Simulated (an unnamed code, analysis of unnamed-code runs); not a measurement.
# Na2WO4 (Fd-3m):O_i (8-fold void), thermodynamic levels from a 56-atom cell

Charge states of O_i (8-fold void) in Na2WO4 (Fd-3m), set against the band edges. Model: a cell of 56 host atoms with 1 O put in.

Method: place-levels on PBEsol runs: charge-transition levels and formation energies with image-charge correction and potential alignment at the atomic sites; PAW set soft_1, in the unnamed code.

## Step 1: Set-up

The cell holds 57 atoms: 16 Na, 8 W and 33 O. Its edges and angles: a = 9.109 Å, b = 9.109 Å, c = 9.109 Å, α = 90.0°, β = 90.0°, γ = 90.0°. It derives from Na2WO4 (space group Fd-3m). Nearest the centre at fractional (0.250, 0.250, 0.250): O57 at 0.00 Å, Na1 at 1.97 Å, Na13 at 1.97 Å, Na5 at 1.97 Å, Na9 at 1.97 Å, O41 at 2.16 Å, O45 at 2.16 Å, O49 at 2.16 Å.

Screening for the image-charge correction: ε∞ = 2.86, ε0 = 6.10, from a response run on this crystal (DFPT, PBEsol) at that run's own cell.

The cell's shortest repeat is 9.1 Å.

## Step 2: The runs of each charge state

A transition level is the Fermi level at which two charge states cost the same, so each charge needs its own total energy, at its own relaxed structure.

Random displacements of about 0.05 Å break the site symmetry at the start, so that the relaxation can reach a distorted minimum if there is one. Forces are taken at the zone centre alone. The cell holds 1 electron fewer than the neutral one, with a uniform background that keeps it neutral on the whole. The electron count is odd, so at least one spin is unpaired; this run locks the moment at 1 μB.

The sampling was tested on the host first: at the k-points planned (1x1x1 Gamma-centred) its energy lies 0.003 eV an atom from the dense-mesh value, under the bound of 0.02 eV set for this test; that bounds the host's error, not the defect's.

One state's input; the others differ in charge, spin, start and seed, and in occupations where the table says so.

Input file qp1_M1.relax_smeared/input.yaml:

```yaml
crystal:
  lattice:
    - [9.10882359, 0.0, 0.0]
    - [0.0, 9.10882359, 0.0]
    - [0.0, 0.0, 9.10882359]
  atoms:
    - { symbol: Na, position: [0.125, 0.375, 0.375] }
    - { symbol: Na, position: [0.125, 0.875, 0.875] }
    - { symbol: Na, position: [0.625, 0.375, 0.875] }
    - { symbol: Na, position: [0.625, 0.875, 0.375] }
    - { symbol: Na, position: [0.375, 0.125, 0.375] }
    - { symbol: Na, position: [0.375, 0.625, 0.875] }
    - { symbol: Na, position: [0.875, 0.125, 0.875] }
    - { symbol: Na, position: [0.875, 0.625, 0.375] }
    - { symbol: Na, position: [0.375, 0.375, 0.125] }
    - { symbol: Na, position: [0.375, 0.875, 0.625] }
    - { symbol: Na, position: [0.875, 0.375, 0.625] }
    - { symbol: Na, position: [0.875, 0.875, 0.125] }
    - { symbol: Na, position: [0.125, 0.125, 0.125] }
    - { symbol: Na, position: [0.125, 0.625, 0.625] }
    - { symbol: Na, position: [0.625, 0.125, 0.625] }
    - { symbol: Na, position: [0.625, 0.625, 0.125] }
    - { symbol: W, position: [0.25, 0.25, 0.75] }
    - { symbol: W, position: [0.25, 0.75, 0.25] }
    - { symbol: W, position: [0.75, 0.25, 0.25] }
    - { symbol: W, position: [0.75, 0.75, 0.75] }
    - { symbol: W, position: [0.0, 0.0, 0.5] }
    - { symbol: W, position: [0.0, 0.5, 0.0] }
    - { symbol: W, position: [0.5, 0.0, 0.0] }
    - { symbol: W, position: [0.5, 0.5, 0.5] }
    - { symbol: O, position: [0.36327612, 0.13672388, 0.63672388] }
    - { symbol: O, position: [0.36327612, 0.63672388, 0.13672388] }
    - { symbol: O, position: [0.86327612, 0.13672388, 0.13672388] }
    - { symbol: O, position: [0.86327612, 0.63672388, 0.63672388] }
    - { symbol: O, position: [0.13672388, 0.36327612, 0.63672388] }
    - { symbol: O, position: [0.13672388, 0.86327612, 0.13672388] }
    - { symbol: O, position: [0.63672388, 0.36327612, 0.13672388] }
    - { symbol: O, position: [0.63672388, 0.86327612, 0.63672388] }
    - { symbol: O, position: [0.13672388, 0.13672388, 0.86327612] }
    - { symbol: O, position: [0.13672388, 0.63672388, 0.36327612] }
    - { symbol: O, position: [0.63672388, 0.13672388, 0.36327612] }
    - { symbol: O, position: [0.63672388, 0.63672388, 0.86327612] }
    - { symbol: O, position: [0.36327612, 0.36327612, 0.86327612] }
    - { symbol: O, position: [0.36327612, 0.86327612, 0.36327612] }
    - { symbol: O, position: [0.86327612, 0.36327612, 0.36327612] }
    - { symbol: O, position: [0.86327612, 0.86327612, 0.86327612] }
    - { symbol: O, position: [0.38672388, 0.11327612, 0.11327612] }
    - { symbol: O, position: [0.38672388, 0.61327612, 0.61327612] }
    - { symbol: O, position: [0.88672388, 0.11327612, 0.61327612] }
    - { symbol: O, position: [0.88672388, 0.61327612, 0.11327612] }
    - { symbol: O, position: [0.11327612, 0.38672388, 0.11327612] }
    - { symbol: O, position: [0.11327612, 0.88672388, 0.61327612] }
    - { symbol: O, position: [0.61327612, 0.38672388, 0.61327612] }
    - { symbol: O, position: [0.61327612, 0.88672388, 0.11327612] }
    - { symbol: O, position: [0.11327612, 0.11327612, 0.38672388] }
    - { symbol: O, position: [0.11327612, 0.61327612, 0.88672388] }
    - { symbol: O, position: [0.61327612, 0.11327612, 0.88672388] }
    - { symbol: O, position: [0.61327612, 0.61327612, 0.38672388] }
    - { symbol: O, position: [0.38672388, 0.38672388, 0.38672388] }
    - { symbol: O, position: [0.38672388, 0.88672388, 0.88672388] }
    - { symbol: O, position: [0.88672388, 0.38672388, 0.88672388] }
    - { symbol: O, position: [0.88672388, 0.88672388, 0.38672388] }
  supercell: [1, 1, 1]
  defects: [{ interstitial: { symbol: O, position: [0.25, 0.25, 0.25] } }]
total_charge: 1
basis:
  ecutwfc: 420
  xc_grid: 2
hamiltonian:
  xc: pbesol
  pseudopotentials: { kind: paw, paw: { folder: soft_1 }, xc_functional: pbe }
kpoints:
  mp_grid: { grid: [1, 1, 1] }
magnetization:
  spin_polarized: true
  initial_magnetization: 1
  spin_locking: { lock_magnetization: hard }
scf:
  occupations: { method: fermi_dirac, width: 0.01 }
  max_iter: 60
output:
  forces: true
  charged_corrections: { epsilon: 2.86, static_epsilon: 6.1 }
relax:
  f_tol: 0.01
  max_steps: 80
  random_displacement: { amplitude: 0.05, seed: 9809 }
checkpoint:
  write: "../qp1_M1.relax_smeared.run"
  compress: false
  write_wavefunctions: true
  write_every: 100000
```

The run is started by

```
> dft run input.yaml --threads 4 --pin off --max-ram 11304MiB --backend cpu --events-out ev --progress --plain --runs-dir out
```

The run of this state that the levels use, under PBEsol:

Input file qp1_M1.point/input.yaml:

```yaml
crystal:
  checkpoint: "../qp1_M1.relax_smeared.run"
  host: checkpoint
total_charge: 1
basis:
  ecutwfc: 420
  xc_grid: 2
hamiltonian:
  xc: pbesol
  pseudopotentials: { kind: paw, paw: { folder: soft_1 }, xc_functional: pbe }
kpoints:
  mp_grid: { grid: [1, 1, 1] }
magnetization:
  spin_polarized: true
  initial_magnetization: 1
  spin_locking: { lock_magnetization: hard }
scf:
  occupations: { method: fermi_dirac, width: 0.01 }
  max_iter: 60
output:
  forces: true
  eigenvalues: true
  charged_corrections:
    epsilon: 2.86
    static_epsilon: 6.1
    defect_position: [0.25, 0.25, 0.25]
  eigenstates: { localisation: true }
  populations: true
  efg: {}
checkpoint:
  read: "../qp1_M1.relax_smeared.run"
  write: "../qp1_M1.point.run"
  compress: false
  write_wavefunctions: false
  write_every: 100000
```

Relaxations under PBEsol at the zone centre alone; times on 4 threads of Arm Neoverse V2, shared host:

| charge | moment (μB) | occupations | outcome | steps | largest displacement against the far atoms (Å) | time |
| --- | --- | --- | --- | --- | --- | --- |
| 0 | 0 | fermi-dirac | converged | 16 | 1.34 | 73 s |
| 0 | 2 | fermi-dirac | converged | 8 | 0.55 | 70 s |
| +1 | 1 | fermi-dirac | converged | 26 | 2.20 | 5.1 min |

Single points under PBEsol at the zone centre alone; times on 4 threads of Arm Neoverse V2, shared host:

| charge | moment (μB) | occupations | outcome | time |
| --- | --- | --- | --- | --- |
| 0 | 0 | fermi-dirac | converged | 3.4 s |
| 0 | 2 | fermi-dirac | converged | 14 s |
| +1 | 1 | fermi-dirac | converged | 12 s |

Distances (Å) from O57 to the nearest atoms after relaxation with PBEsol:

| charge | moment (μB) | 1. | 2. | 3. | 4. | 5. | 6. |
| --- | --- | --- | --- | --- | --- | --- | --- |
| 0 | 0 | O 1.38 | Na 2.13 | Na 2.13 | Na 2.28 | O 2.80 | W 2.94 |
| 0 | 2 | Na 2.04 | O 2.19 | O 2.19 | O 2.19 | Na 2.23 | Na 2.23 |
| +1 | 1 | O 1.38 | W 2.09 | Na 2.42 | Na 2.42 | O 2.59 | O 2.60 |

## Step 3: Levels against the band edges, PBEsol

A charged cell interacts with its images and the background, and its potential has another zero than the host's. place-levels removes the first by a point-charge model, screened by the static dielectric constant since the ions have relaxed around the charge, and the second by comparing potentials at atoms far from the defect.

The host is a run of the defect-free crystal in the same cutoffs, grids and k-points, so that basis and sampling errors cancel in part in the differences. Its band edges come from a run of the primitive cell that searches the zone for them. Chemical potentials are energies per atom of O (O2 molecule), run with the same functional and cutoff.

Input file levels.point.yaml:

```yaml
host:
  run: host.point.run
  levels_from: { run: edges.point.run }
states: [q0.point.run, q0_M2.point.run, qp1_M1.point.run]
geometry_from:
  q0.point.run: q0.relax_smeared.run
  q0_M2.point.run: q0_M2.relax_smeared.run
  qp1_M1.point.run: qp1_M1.relax_smeared.run
  host.point.run: host.relax.run
chemical_potentials:
  O:
    energy: -558.291301
    dataset: <sha256 of the dataset>
epsilon: 2.86
static_epsilon: 6.1
vertical:
  - { from: qp1_M1.point.run, to: qp1_M1.point_neutral.run }
```

The run is started by

```
> dft place-levels levels.point.yaml -- --threads 4 --pin off --max-ram 11304MiB
```

Numbers of over 12 decimals in the logs are rounded to 6 here.

Output:

```text
[... repeated set-up lines and file paths are left out, and long positions are rounded to six places ...]
(+1/0) 1.272 eV above the valence edge, 3.705 eV under the conduction edge
formation energy of charge +1: +1.015 eV with the Fermi level at the valence edge
formation energy of charge 0: +2.287 eV with the Fermi level at the valence edge
vertical +1 to 0: no energy, since no alignment is typed
  the change from vertical[0].from (qp1_M1.point.run) to vertical[0].to (qp1_M1.point_neutral.run): by its potential at epsilon 2.86 it stands at 0.397 0.103 0.074, with an rms radius of about 2.1 Å (1.1 1.1 1.4 Å across the planes of the cell's vectors); [...]
  edges by pbesol of host.levels_from (edges.point.run), its mesh sampled to repeats of 32.20 Å (the valence edge -0.005 eV and the conduction edge -0.003 eV from those of the host's own run), gap 4.977 eV; the host is sampled to repeats of 9.11 Å
  the defect's cells are sampled to repeats of 9.11 Å, like sampling
  charge +1: -124222.9423 eV with its correction of +0.590 eV, at epsilon 6.1, aligned at sites: +0.0479 eV, mean over 32 atomic sites at or beyond 4.55 Å from the defect at [0.2500, 0.2500, 0.2500], with -0.000000 for the charge's moments and without [...]
  charge 0: +0.046 eV for its dipole among its images, +0.000 omitted
  charge 0: states[1] (q0_M2.point.run) stands 1.615 eV higher, with a moment of 2.00 μB against 0.00
  of states[2] (qp1_M1.point.run): how wide its charge is, is not read beside other atoms or cores, and a band state would take no correction. [...]
  of states[0] (q0.point.run): its only k-point is the zone centre, where a defect's energies can be off by tenths of an eV or more: see "From the zone centre to a mesh" in the quickstart; [...]
  of states[1] (q0_M2.point.run): its only k-point is the zone centre, where a defect's energies can be off by tenths of an eV or more: see "From the zone centre to a mesh" in the quickstart; stability_check_not_made
  of vertical[0].from (qp1_M1.point.run): its only k-point is the zone centre, where a defect's energies can be off by tenths of an eV or more: see "From the zone centre to a mesh" in the quickstart; [...]
  of vertical[0].to (qp1_M1.point_neutral.run): its only k-point is the zone centre, where a defect's energies can be off by tenths of an eV or more: see "From the zone centre to a mesh" in the quickstart; [...]
```

Elapsed: 0.23 s, on 4 threads of Arm Neoverse V2, shared host.

Levels between the charges placed, in eV above the valence top:

|  | gap (eV) | (+1/0) |
| --- | --- | --- |
| PBEsol | 4.98 | 1.27 |

Corrections by state:

| charge | moment (μB) | image terms and alignment (eV) | band filling (eV) | ε used | over the lowest of its charge, as the program ranks them, band filling apart (eV) |
| --- | --- | --- | --- | --- | --- |
| +1 | 1.0 | 0.590 | - | 6.10 | 0.000 |
| 0 | 0.0 | 0.046 | - | - | 0.000 |
| 0 | 2.0 | 0.009 | - | - | 1.615 |

The charged structures listed were also run neutral, and place-levels reads from each pair, by the potential or the spins, how wide the charge is by which they differ; that can be the carrier of either run.

| charge | rms radius (Å) | spread where it is widest against the cell (Å) | wide from (Å) | reading |
| --- | --- | --- | --- | --- |
| +1 | 2.1 | 1.38 | 1.58 | narrow |

The neutral runs of these pairs need not share the spin of the lowest neutral state, and very wide values only mean spread over the cell.

From the program's caveats on the states, each cut to its opening words:

- charge +1 (1 μB): how wide its charge is, is not read beside other atoms or cores, and a band state would take no correction
- charge +1 (1 μB), 0, 0 (2 μB): its only k-point is the zone centre, where a defect's energies can be off by tenths of an eV or more
- charge +1 (1 μB): its alignment with the host at atomic sites is doubtful: the mean over the far sites moves by -0.1978 eV from their farther parts to their nearer, more than [...]
- charge +1 (1 μB): the far atoms show a dipole or second moment of the defect's charge, for which the correction takes or leaves out 0.175 eV: further moments aren't read, and [...]
- charge +1 (1 μB): its displacements don't fall off away from the defect: farther atoms stand 0.046 Å off the host's places
- charge +1 (1 μB), 0 (2 μB): flagged: stability check not made
- charge 0: its alignment with the host at atomic sites is doubtful: the mean over the far sites moves by -0.0712 eV from their farther parts to their nearer, more than [...]

Chemical potentials of the elements' reference phases, run alike. Formation energies (elemental references), with the Fermi level at the valence top and at the conduction bottom (gap 4.98 eV):

| charge | at valence top (eV) | at conduction bottom (eV) | correction included (eV) |
| --- | --- | --- | --- |
| +1 | 1.01 | 5.99 | 0.59 |
| 0 | 2.29 | 2.29 | 0.05 |

| Fermi level (eV) | lowest formation energy (eV) |
| --- | --- |
| 0.00 | 1.01 |
| 0.45 | 1.47 |
| 0.90 | 1.92 |
| 1.36 | 2.29 |
| 1.81 | 2.29 |
| 2.26 | 2.29 |
| 2.72 | 2.29 |
| 3.17 | 2.29 |
| 3.62 | 2.29 |
| 4.07 | 2.29 |
| 4.53 | 2.29 |
| 4.98 | 2.29 |

## Step 4: What a wrong or other choice does

In this try the input is made faulty on purpose, to show what that does.

A choice is tested by changing it alone.

levels.try1.yaml is levels.point.yaml with these lines changed:

```diff
-epsilon: 2.86
-static_epsilon: 6.1
+epsilon: 1.0001
+static_epsilon: 1.0001
```

The run is started by

```
> dft place-levels levels.try1.yaml -- --threads 4 --pin off --max-ram 11304MiB
```

Output:

```text
(+1/0) 0.131 eV above the valence edge, 4.846 eV under the conduction edge
formation energy of charge +1: +2.117 eV with the Fermi level at the valence edge
formation energy of charge 0: +2.248 eV with the Fermi level at the valence edge
vertical +1 to 0: no energy, since no alignment is typed
[...]
[... the lines on each state left out ...]
```

Run time: 0.23 s. Hardware: 4 threads of Arm Neoverse V2, shared host.

The change: no screening of the image charge.

Levels in eV above the valence top; the changed ones are not the defect's:

|  | gap (eV) | (+1/0) |
| --- | --- | --- |
| changed | 4.98 | 0.13 |
| as set up | 4.98 | 1.27 |

The largest shift is 1.14 eV.

## Step 5: Summary of results

- gap of the host: 4.98 eV (PBEsol)
- level (plus 1/0): 1.27 eV above the valence top
- lowest of the charges placed, just above the valence top (0.02 eV): +1
- lowest of the charges placed, just below the conduction bottom (0.02 eV): 0
- lowest formation energy at mid-gap of the charges run, elemental references: 2.29 eV
- standing of these levels: doubtful, see below

Of the charges placed (0 and +1), the lowest changes at 1.27 eV (+1/0) above the valence top, in a gap of 4.98 eV. A neutral run at a charged structure lies 0.31 eV below the neutral state placed. Unless it holds a band carrier, charge 0 isn't at its lowest here, and with that energy the steps would read (+1/0) 0.96 eV, which can change which charges are lowest. Charges above +1 and below 0 were not placed, so these runs say nothing of levels that involve them. States placed: +1 at 1 μB; 0 at 0 μB and 2 μB. Other spin states or structures, where not listed, weren't placed. At charge 0 and +1 the atom put in ends up to 2.2 Å from its starting place, so the name tells the start alone and the levels can join different sites. The program doubts the alignment of potentials for at least one state, a sign that the cell is small. Limits: sampling at the zone centre alone can move energies of charged and open-shell states by tenths of an eV or more in cells of this size; PBEsol makes the gap too small and tends to spread out bound carriers; where a gas molecule sets a chemical potential or the host's formation energy, its binding is uncorrected; spin–orbit coupling, which can matter with heavy atoms, is left out.

[Logs are printed without paths, hosts, clocks, repeated set-up lines and the standing remarks that a program may print on its own settings, such as how far it seeks lower states.]

[Hosts, paths, dates, database ids (printed as entryN), source tags and the programs' standing remarks are cut or masked in the printed files.]

[Where a table of states has a column of steps, it counts the stored structures, which are thinned; the runs took as many ionic steps or more.]

[A defect's name tells the site on which it was built; relaxed atoms can leave that site.]

[For some hosts the program warned that the k-mesh of the response run may be too coarse for force constants and the static dielectric constant; such warnings are not shown here.]
